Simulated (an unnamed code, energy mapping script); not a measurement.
**MnPt: J from the energies of magnetic orders**

Wanted: the magnetic order of MnPt, its couplings and an estimate of its ordering temperature, by PBE.

Main program and level: unnamed code; PBE; plane waves, collinear spin, no spin–orbit coupling.

The experiments to compare with:

“Crystal and magnetic structure of antiferromagnetic Mn2PtPd” (2020, arxiv:2003.11569) quotes from earlier work for MnPt, L1_0 (CuAu-I type) (bulk crystal): ordering temperature (Neel temperature) 970 K [literature value quoted for comparison; sample details not given].

This is a report of a sequence of runs, with most program output left out.

In doubt: warnings of the run leave room for a lower electronic state (steps 2, 4, 6, 8, 10, 12), so energies may not be the lowest and differences between runs may mislead.

### Step 1. The starting structure

The structure is tetragonal, space group P4/mmm (No. 123). The conventional cell has a = 2.830 Å, b = 2.830 Å, c = 3.660 Å, α = 90.00°, β = 90.00°, γ = 90.00°. Nearest to Mn lie 8 Pt at 2.71 Å and 4 Mn at 2.83 Å. Pt has 8 Mn at 2.71 Å and 4 Pt at 2.83 Å nearest. Farther neighbours are not listed.

A plain semilocal functional is the cheapest rung. It tends to spread open shells too far.

### Step 2. Order 1: parallel, cell A of 4 atoms

The parallel order is the zero of energy for this cell and mesh.

input.yaml reads:

```yaml
crystal:
  lattice:
    - [-2.83, 0.0, 0.0]
    - [0.0, 2.83, 3.66]
    - [0.0, 2.83, -3.66]
  atoms:
    - { symbol: Mn, position: [0.0, 0.0, 0.0], spin: 3.5 }
    - { symbol: Mn, position: [0.0, 0.5, 0.5], spin: 3.5 }
    - { symbol: Pt, position: [0.5, 0.5, 0.0] }
    - { symbol: Pt, position: [0.5, 0.0, 0.5] }
magnetization:
  spin_polarized: true
kpoints:
  mp_grid: { grid: [15, 10, 10] }
hamiltonian:
  xc: pbe
scf:
  occupations: { method: fermi_dirac, width: 0.1 }
output:
  eigenvalues: true
```

Command:

```sh
$ dft run input.yaml --threads 8 --pin off --max-ram 61440MiB --backend cuda --events-out ev --progress --plain --runs-dir out --max-vram 78GiB
```

It took 3.8 s on 1 × NVIDIA GB200 with 8 threads of Arm Neoverse V2, shared host; peak memory 1.2 GiB.

Spin moment in the sphere by atom:

```csv
atom,spin moment in the sphere (μB)
Mn1,3.71
Mn2,3.71
Pt3,0.36
Pt4,0.36
```

The run ends ferromagnetic.

### Step 3. Run 2 (compensated +−; cell A, 4 atoms)

This order reverses 2 of the 4 neighbours at 2.83 Å, 2 of the 2 neighbours at 3.66 Å and 4 of the 4 neighbours at 4.00 Å, counted for an average magnetic atom.

input.yaml: that of step 2 with these lines changed.

```diff
@@ -7,3 +7,3 @@
     - { symbol: Mn, position: [0.0, 0.0, 0.0], spin: 3.5 }
-    - { symbol: Mn, position: [0.0, 0.5, 0.5], spin: 3.5 }
+    - { symbol: Mn, position: [0.0, 0.5, 0.5], spin: -3.5 }
     - { symbol: Pt, position: [0.5, 0.5, 0.0] }
```

Wall time 3.6 s (1 × NVIDIA GB200 with 8 threads); peak memory 1.2 GiB; 15 s of CPU time.

Spin moment in the sphere by atom:

```
atom  spin moment in the sphere (μB)
 Mn1                            3.67
 Mn2                           -3.67
 Pt3                            0.00
 Pt4                            0.00
```

The run ends antiferromagnetic, 48.10 meV a magnetic atom below the parallel order of its cell (energies taken at zero occupation width, not the printed F).

### Step 4. Parallel start in cell B (4 atoms)

A new cell needs its own zero of energy.

This run holds the same structure in another cell (b 4.626 → 2.830 Å, c 4.626 → 7.320 Å, α 104.6 → 90.0°).

input.yaml, the sections that differ from step 3:

```yaml
crystal:
  lattice:
    - [2.83, 0.0, 0.0]
    - [0.0, 2.83, 0.0]
    - [0.0, 0.0, 7.32]
  atoms:
    - { symbol: Mn, position: [0.0, 0.0, 0.0], spin: 3.5 }
    - { symbol: Mn, position: [0.0, 0.0, 0.5], spin: 3.5 }
    - { symbol: Pt, position: [0.5, 0.5, 0.25] }
    - { symbol: Pt, position: [0.5, 0.5, 0.75] }
kpoints:
  mp_grid: { grid: [15, 15, 6] }
# magnetization, hamiltonian, scf, output: as in step 3
```

Run time: 3.2 s. Hardware: 1 × NVIDIA GB200 with 8 threads; peak memory 1.1 GiB.

The run ends ferromagnetic. For each magnetic atom its energy differs from the parallel run of the first cell by 0.50 meV, an error that one common reference would have brought in.

### Step 5. Run 4 (compensated +−; cell B, 4 atoms)

This order reverses 0 of the 4 neighbours at 2.83 Å, 2 of the 2 neighbours at 3.66 Å and 0 of the 4 neighbours at 4.00 Å, counted for an average magnetic atom.

input.yaml: that of step 4 with these lines changed.

```diff
@@ -7,3 +7,3 @@
     - { symbol: Mn, position: [0.0, 0.0, 0.0], spin: 3.5 }
-    - { symbol: Mn, position: [0.0, 0.0, 0.5], spin: 3.5 }
+    - { symbol: Mn, position: [0.0, 0.0, 0.5], spin: -3.5 }
     - { symbol: Pt, position: [0.5, 0.5, 0.25] }
```

The job ended after 2.8 s (1 × NVIDIA GB200 with 8 threads; peak memory 1.1 GiB).

The run ends antiferromagnetic, 60.69 meV a magnetic atom below the parallel order of its cell (energies taken at zero occupation width, not the printed F).

### Step 6. Order 5: parallel, cell C of 4 atoms

The parallel order again, as the reference for this cell.

This run holds the same structure in another cell (a 2.830 → 3.660 Å, b 2.830 → 4.002 Å, c 7.320 → 4.002 Å).

input.yaml, the sections that differ from step 5:

```yaml
crystal:
  lattice:
    - [0.0, 0.0, -3.66]
    - [2.83, 2.83, 0.0]
    - [2.83, -2.83, 0.0]
  atoms:
    - { symbol: Mn, position: [0.0, 0.0, 0.0], spin: 3.5 }
    - { symbol: Mn, position: [0.0, 0.5, 0.5], spin: 3.5 }
    - { symbol: Pt, position: [0.5, 0.5, 0.0] }
    - { symbol: Pt, position: [0.5, 0.0, 0.5] }
kpoints:
  mp_grid: { grid: [12, 11, 11] }
# magnetization, hamiltonian, scf, output: as in step 5
```

The job ended after 3.3 s (1 × NVIDIA GB200 with 8 threads; peak memory 1.1 GiB).

The run ends ferromagnetic. For each magnetic atom its energy differs from the parallel run of the first cell by 1.11 meV, an error that one common reference would have brought in.

### Step 7. Order 6: compensated +−, cell C of 4 atoms

This order reverses 4 of the 4 neighbours at 2.83 Å, 0 of the 2 neighbours at 3.66 Å and 0 of the 4 neighbours at 4.00 Å, counted for an average magnetic atom.

input.yaml: that of step 6 with these lines changed.

```diff
@@ -7,3 +7,3 @@
     - { symbol: Mn, position: [0.0, 0.0, 0.0], spin: 3.5 }
-    - { symbol: Mn, position: [0.0, 0.5, 0.5], spin: 3.5 }
+    - { symbol: Mn, position: [0.0, 0.5, 0.5], spin: -3.5 }
     - { symbol: Pt, position: [0.5, 0.5, 0.0] }
```

Elapsed: 2.5 s, on 1 × NVIDIA GB200 with 8 threads; peak memory 1.1 GiB.

The run ends antiferromagnetic, 349.47 meV a magnetic atom below the parallel order of its cell (energies taken at zero occupation width, not the printed F).

### Step 8. Parallel start in cell D (4 atoms)

This run holds the same structure in another cell (a 3.660 → 4.002 Å, c 4.002 → 4.626 Å, α 90.0 → 115.6°, β 90.0 → 115.6°).

input.yaml, the sections that differ from step 7:

```yaml
crystal:
  lattice:
    - [2.83, 2.83, 0.0]
    - [2.83, -2.83, 0.0]
    - [-2.83, 0.0, -3.66]
  atoms:
    - { symbol: Mn, position: [0.0, 0.0, 0.0], spin: 3.5 }
    - { symbol: Mn, position: [0.5, 0.5, 0.0], spin: 3.5 }
    - { symbol: Pt, position: [0.25, 0.75, 0.5] }
    - { symbol: Pt, position: [0.75, 0.25, 0.5] }
kpoints:
  mp_grid: { grid: [12, 12, 12] }
# magnetization, hamiltonian, scf, output: as in step 7
```

It took 3.7 s on 1 × NVIDIA GB200 with 8 threads; peak memory 1.1 GiB; 17 s of CPU time.

The run ends ferromagnetic. For each magnetic atom its energy differs from the parallel run of the first cell by 0.58 meV, an error that one common reference would have brought in.

### Step 9. Run 8 (compensated +−; cell D, 4 atoms)

This order reverses 4 of the 4 neighbours at 2.83 Å, 2 of the 2 neighbours at 3.66 Å and 0 of the 4 neighbours at 4.00 Å, counted for an average magnetic atom.

input.yaml: that of step 8 with these lines changed.

```diff
@@ -7,3 +7,3 @@
     - { symbol: Mn, position: [0.0, 0.0, 0.0], spin: 3.5 }
-    - { symbol: Mn, position: [0.5, 0.5, 0.0], spin: 3.5 }
+    - { symbol: Mn, position: [0.5, 0.5, 0.0], spin: -3.5 }
     - { symbol: Pt, position: [0.25, 0.75, 0.5] }
```

Run time: 3.5 s. Hardware: 1 × NVIDIA GB200 with 8 threads; peak memory 1.1 GiB.

The run ends antiferromagnetic, 266.08 meV a magnetic atom below the parallel order of its cell (energies taken at zero occupation width, not the printed F).

### Step 10. Run 9 (parallel; cell E, 4 atoms)

This run holds the same structure in another cell (a 4.002 → 2.830 Å, b 4.002 → 3.660 Å, c 4.626 → 5.660 Å, α 115.6 → 90.0°, β 115.6 → 90.0°).

input.yaml, the sections that differ from step 9:

```yaml
crystal:
  lattice:
    - [-2.83, 0.0, 0.0]
    - [0.0, 0.0, -3.66]
    - [0.0, -5.66, 0.0]
  atoms:
    - { symbol: Mn, position: [0.0, 0.0, 0.5], spin: 3.5 }
    - { symbol: Mn, position: [0.0, 0.0, 0.0], spin: 3.5 }
    - { symbol: Pt, position: [0.5, 0.5, 0.25] }
    - { symbol: Pt, position: [0.5, 0.5, 0.75] }
kpoints:
  mp_grid: { grid: [15, 12, 8] }
# magnetization, hamiltonian, scf, output: as in step 9
```

Wall time 6.4 s (1 × NVIDIA GB200 with 8 threads); peak memory 1.2 GiB.

The run ends ferromagnetic. For each magnetic atom its energy differs from the parallel run of the first cell by 1.64 meV, an error that one common reference would have brought in.

### Step 11. Run 10 (compensated +−; cell E, 4 atoms)

This order reverses 2 of the 4 neighbours at 2.83 Å, 0 of the 2 neighbours at 3.66 Å and 4 of the 4 neighbours at 4.00 Å, counted for an average magnetic atom.

input.yaml: that of step 10 with these lines changed.

```diff
@@ -7,3 +7,3 @@
     - { symbol: Mn, position: [0.0, 0.0, 0.5], spin: 3.5 }
-    - { symbol: Mn, position: [0.0, 0.0, 0.0], spin: 3.5 }
+    - { symbol: Mn, position: [0.0, 0.0, 0.0], spin: -3.5 }
     - { symbol: Pt, position: [0.5, 0.5, 0.25] }
```

Wall time 3.8 s (1 × NVIDIA GB200 with 8 threads); peak memory 1.2 GiB.

The run ends antiferromagnetic, 228.44 meV a magnetic atom below the parallel order of its cell (energies taken at zero occupation width, not the printed F).

### Step 12. Run 11 (parallel; cell F, 6 atoms)

input.yaml, the sections that differ from step 11:

```yaml
crystal:
  lattice:
    - [2.83, 0.0, 0.0]
    - [0.0, 2.83, 0.0]
    - [0.0, 0.0, 10.98]
  atoms:
    - { symbol: Mn, position: [0.0, 0.0, 0.0], spin: 3.5 }
    - { symbol: Mn, position: [0.0, 0.0, 0.333333333], spin: 3.5 }
    - { symbol: Mn, position: [0.0, 0.0, 0.666666667], spin: 3.5 }
    - { symbol: Pt, position: [0.5, 0.5, 0.166666667] }
    - { symbol: Pt, position: [0.5, 0.5, 0.5] }
    - { symbol: Pt, position: [0.5, 0.5, 0.833333333] }
kpoints:
  mp_grid: { grid: [15, 15, 4] }
# magnetization, hamiltonian, scf, output: as in step 11
```

Wall time 3.5 s (1 × NVIDIA GB200 with 8 threads); peak memory 1.2 GiB.

The run ends ferromagnetic. For each magnetic atom its energy differs from the parallel run of the first cell by 0.50 meV, an error that one common reference would have brought in.

### Step 13. Run 12 (uncompensated ++−; cell F, 6 atoms)

This order reverses 0 of the 4 neighbours at 2.83 Å, 1.33 of the 2 neighbours at 3.66 Å and 0 of the 4 neighbours at 4.00 Å, counted for an average magnetic atom.

input.yaml: that of step 12 with these lines changed.

```diff
@@ -8,3 +8,3 @@
     - { symbol: Mn, position: [0.0, 0.0, 0.333333333], spin: 3.5 }
-    - { symbol: Mn, position: [0.0, 0.0, 0.666666667], spin: 3.5 }
+    - { symbol: Mn, position: [0.0, 0.0, 0.666666667], spin: -3.5 }
     - { symbol: Pt, position: [0.5, 0.5, 0.166666667] }
```

It took 3.4 s on 1 × NVIDIA GB200 with 8 threads; peak memory 1.2 GiB.

The run ends ferrimagnetic, 36.60 meV a magnetic atom below the parallel order of its cell (energies taken at zero occupation width, not the printed F).

### Step 14. From energies to couplings

Each energy difference is a sum of couplings weighted by the pairs that the order reverses. A few near shells are fitted to the differences by least squares. Energies are those extrapolated to zero occupation width, not the free energies F.

The orders that converged (zero: parallel moments in the same cell):

```
                      order  atoms  energy (meV a magnetic atom)  moments (μB)  moments kept as typed  opposed neighbours at 2.83, 3.66, 4.00 Å
         parallel in cell A      4                          0.00          3.71                    yes                                   0, 0, 0
   compensated +− in cell A      4                        -48.10          3.67                    yes                                   2, 2, 4
         parallel in cell B      4                          0.00          3.71                    yes                                   0, 0, 0
   compensated +− in cell B      4                        -60.69          3.73                    yes                                   0, 2, 0
         parallel in cell C      4                          0.00          3.71                    yes                                   0, 0, 0
   compensated +− in cell C      4                       -349.47          3.70                    yes                                   4, 0, 0
         parallel in cell D      4                          0.00          3.71                    yes                                   0, 0, 0
   compensated +− in cell D      4                       -266.08          3.64                    yes                                   4, 2, 0
         parallel in cell E      4                          0.00          3.71                    yes                                   0, 0, 0
   compensated +− in cell E      4                       -228.44          3.68                    yes                                   2, 0, 4
         parallel in cell F      6                          0.00          3.71                    yes                                   0, 0, 0
uncompensated ++− in cell F      6                        -36.60  3.70 to 3.75                    yes                                0, 1.33, 0
```

Fitted to E = −Σ J e·e over ordered pairs of unit vectors (J > 0 favours parallel moments):

```
 pair  distance (Å)  neighbours  J (meV)
Mn–Mn          2.83           4    -34.8
Mn–Mn          3.66           2     24.1
Mn–Mn          4.00           4     3.79
Mn–Mn          4.63           8    -4.45
Mn–Mn          5.42           8    -5.25
```

These orders cannot tell some unfitted shells from fitted ones: the value at 2.83 Å holds J(2.83) + 2 J(6.33) and the value at 3.66 Å holds J(3.66) + 4 J(6.74); other unfitted shells add to the values wholly or in part.

Adding the shell at 7.31 Å gives -35, 24, 3.8, -7.4, -5.3 and 1.4 meV and a mean-field temperature of 1537 K, an exact solve that tests nothing.

In mean field these couplings order at 1517 K, at q = (0.50, 0.50, 0.00) in fractions of the conventional cell's reciprocal vectors, and give a Curie–Weiss temperature of -1187 K.

### Step 15. Ordering temperature by Monte Carlo

Mean field ignores fluctuations and overstates the ordering temperature, so the model is also sampled. The heat capacity peaks where order sets in.

Classical unit spins with these couplings on 6×6×6 copies of a cell that holds the lowest order (432 spins), heat-bath sweeps, cooled from random directions, 400 sweeps to settle and 1200 measured at each temperature.

| T (K) | order along the lowest pattern | net moment | heat capacity (k_B a spin) |
| --- | --- | --- | --- |
| 182 | 0.94 | 0.01 | 1.12 |
| 311 | 0.90 | 0.01 | 1.16 |
| 505 | 0.82 | 0.02 | 1.36 |
| 634 | 0.76 | 0.02 | 1.27 |
| 764 | 0.69 | 0.02 | 1.48 |
| 957 | 0.52 | 0.03 | 2.44 |
| 1087 | 0.34 | 0.03 | 1.73 |
| 1216 | 0.18 | 0.03 | 0.96 |
| 1345 | 0.13 | 0.03 | 0.64 |
| 1539 | 0.10 | 0.03 | 0.38 |
| 1668 | 0.09 | 0.03 | 0.33 |

The smoothed heat capacity peaks at 973 K.

### Step 16. Comparison

The first set of orders, under PBEsol, took 42 s of wall time summed over its finished orders (seed run apart), these 44 s.

```csv
quantity,this set,first set
"J at 2.83 Å, meV",-34.8,-35.6
"J at 3.66 Å, meV",24.1,23.8
"J at 4.00 Å, meV",3.79,3.57
"J at 4.63 Å, meV",-4.45,-4.55
"J at 5.42 Å, meV",-5.25,-5.02
"ordering temperature, mean field, K",1517,1551
"heat-capacity peak, Monte Carlo, K",973,1012
```

The coupling that led in the first set goes from -35.6 to -34.8 meV.

### Step 17. Summary of results

| Item | Value |
| --- | --- |
| lowest order tried | compensated +− in cell C |
| largest fitted value (a combination of shells), Mn–Mn at 2.83 Å | -34.8 meV |
| ordering temperature, mean field | 1517 K |
| heat-capacity peak, Monte Carlo | 973 K |

What this shows: Of the orders tried, MnPt prefers the order “compensated +− in cell C” under PBE, with 4 of 4 neighbours at 2.83 Å, 0 of 2 neighbours at 3.66 Å and 0 of 4 neighbours at 4.00 Å opposed, and the heat capacity of the fitted model peaks near 973 K (Monte Carlo, classical spins). The coupling at 2.83 Å is 0.98 times that of the first set, at 1.0 times the wall time. The largest fitted value is -35 meV, at 2.83 Å. It is a combination of shells that these orders cannot split, so neither its size nor its sign can be laid on that pair alone. No fitted order reverses the pairs at 5.66 Å, so their coupling is unknown and is set to zero in the model. With 6 differences for 5 couplings the fit misses by 2.7 meV at most, a small part of the spread. In the fitted orders moments change by up to 2.0 % against the parallel run of the same cell, so their size stays put. Every order is gapless on its mesh at this level. In a metal exchange reaches farther, and a short model of fixed moments is less apt. Monte Carlo puts the peak at 0.64 of the mean-field temperature, since mean field leaves out fluctuations. In tests on simple cubic and body-centred models such peaks lay 5 to 6 % under the bulk value.

Computed beside measured:

| quantity | measured | PBE, Monte Carlo |
| --- | --- | --- |
| ordering temperature (spin model) (K) | 970 | 973 (+0.3 %) |

Measured values from arxiv:2003.11569 (2020).

How well it matches: The ordering temperature is off by +0.3 %. No cell relaxation is part of this session.

[Logs and program files are shortened in this print: banners, set-up blocks, solver, clock and traceback lines can be left out without a mark of their own.]

[Logs are printed without paths, hosts, clocks, repeated set-up lines and the standing remarks that a program may print on its own settings, such as how far it seeks lower states.]

[Hosts, paths, dates, database ids (printed as entryN), source tags and the programs' standing remarks are cut or masked in the printed files.]

[Where a cell is said to come from a database of computed structures, the database is the Materials Project.]
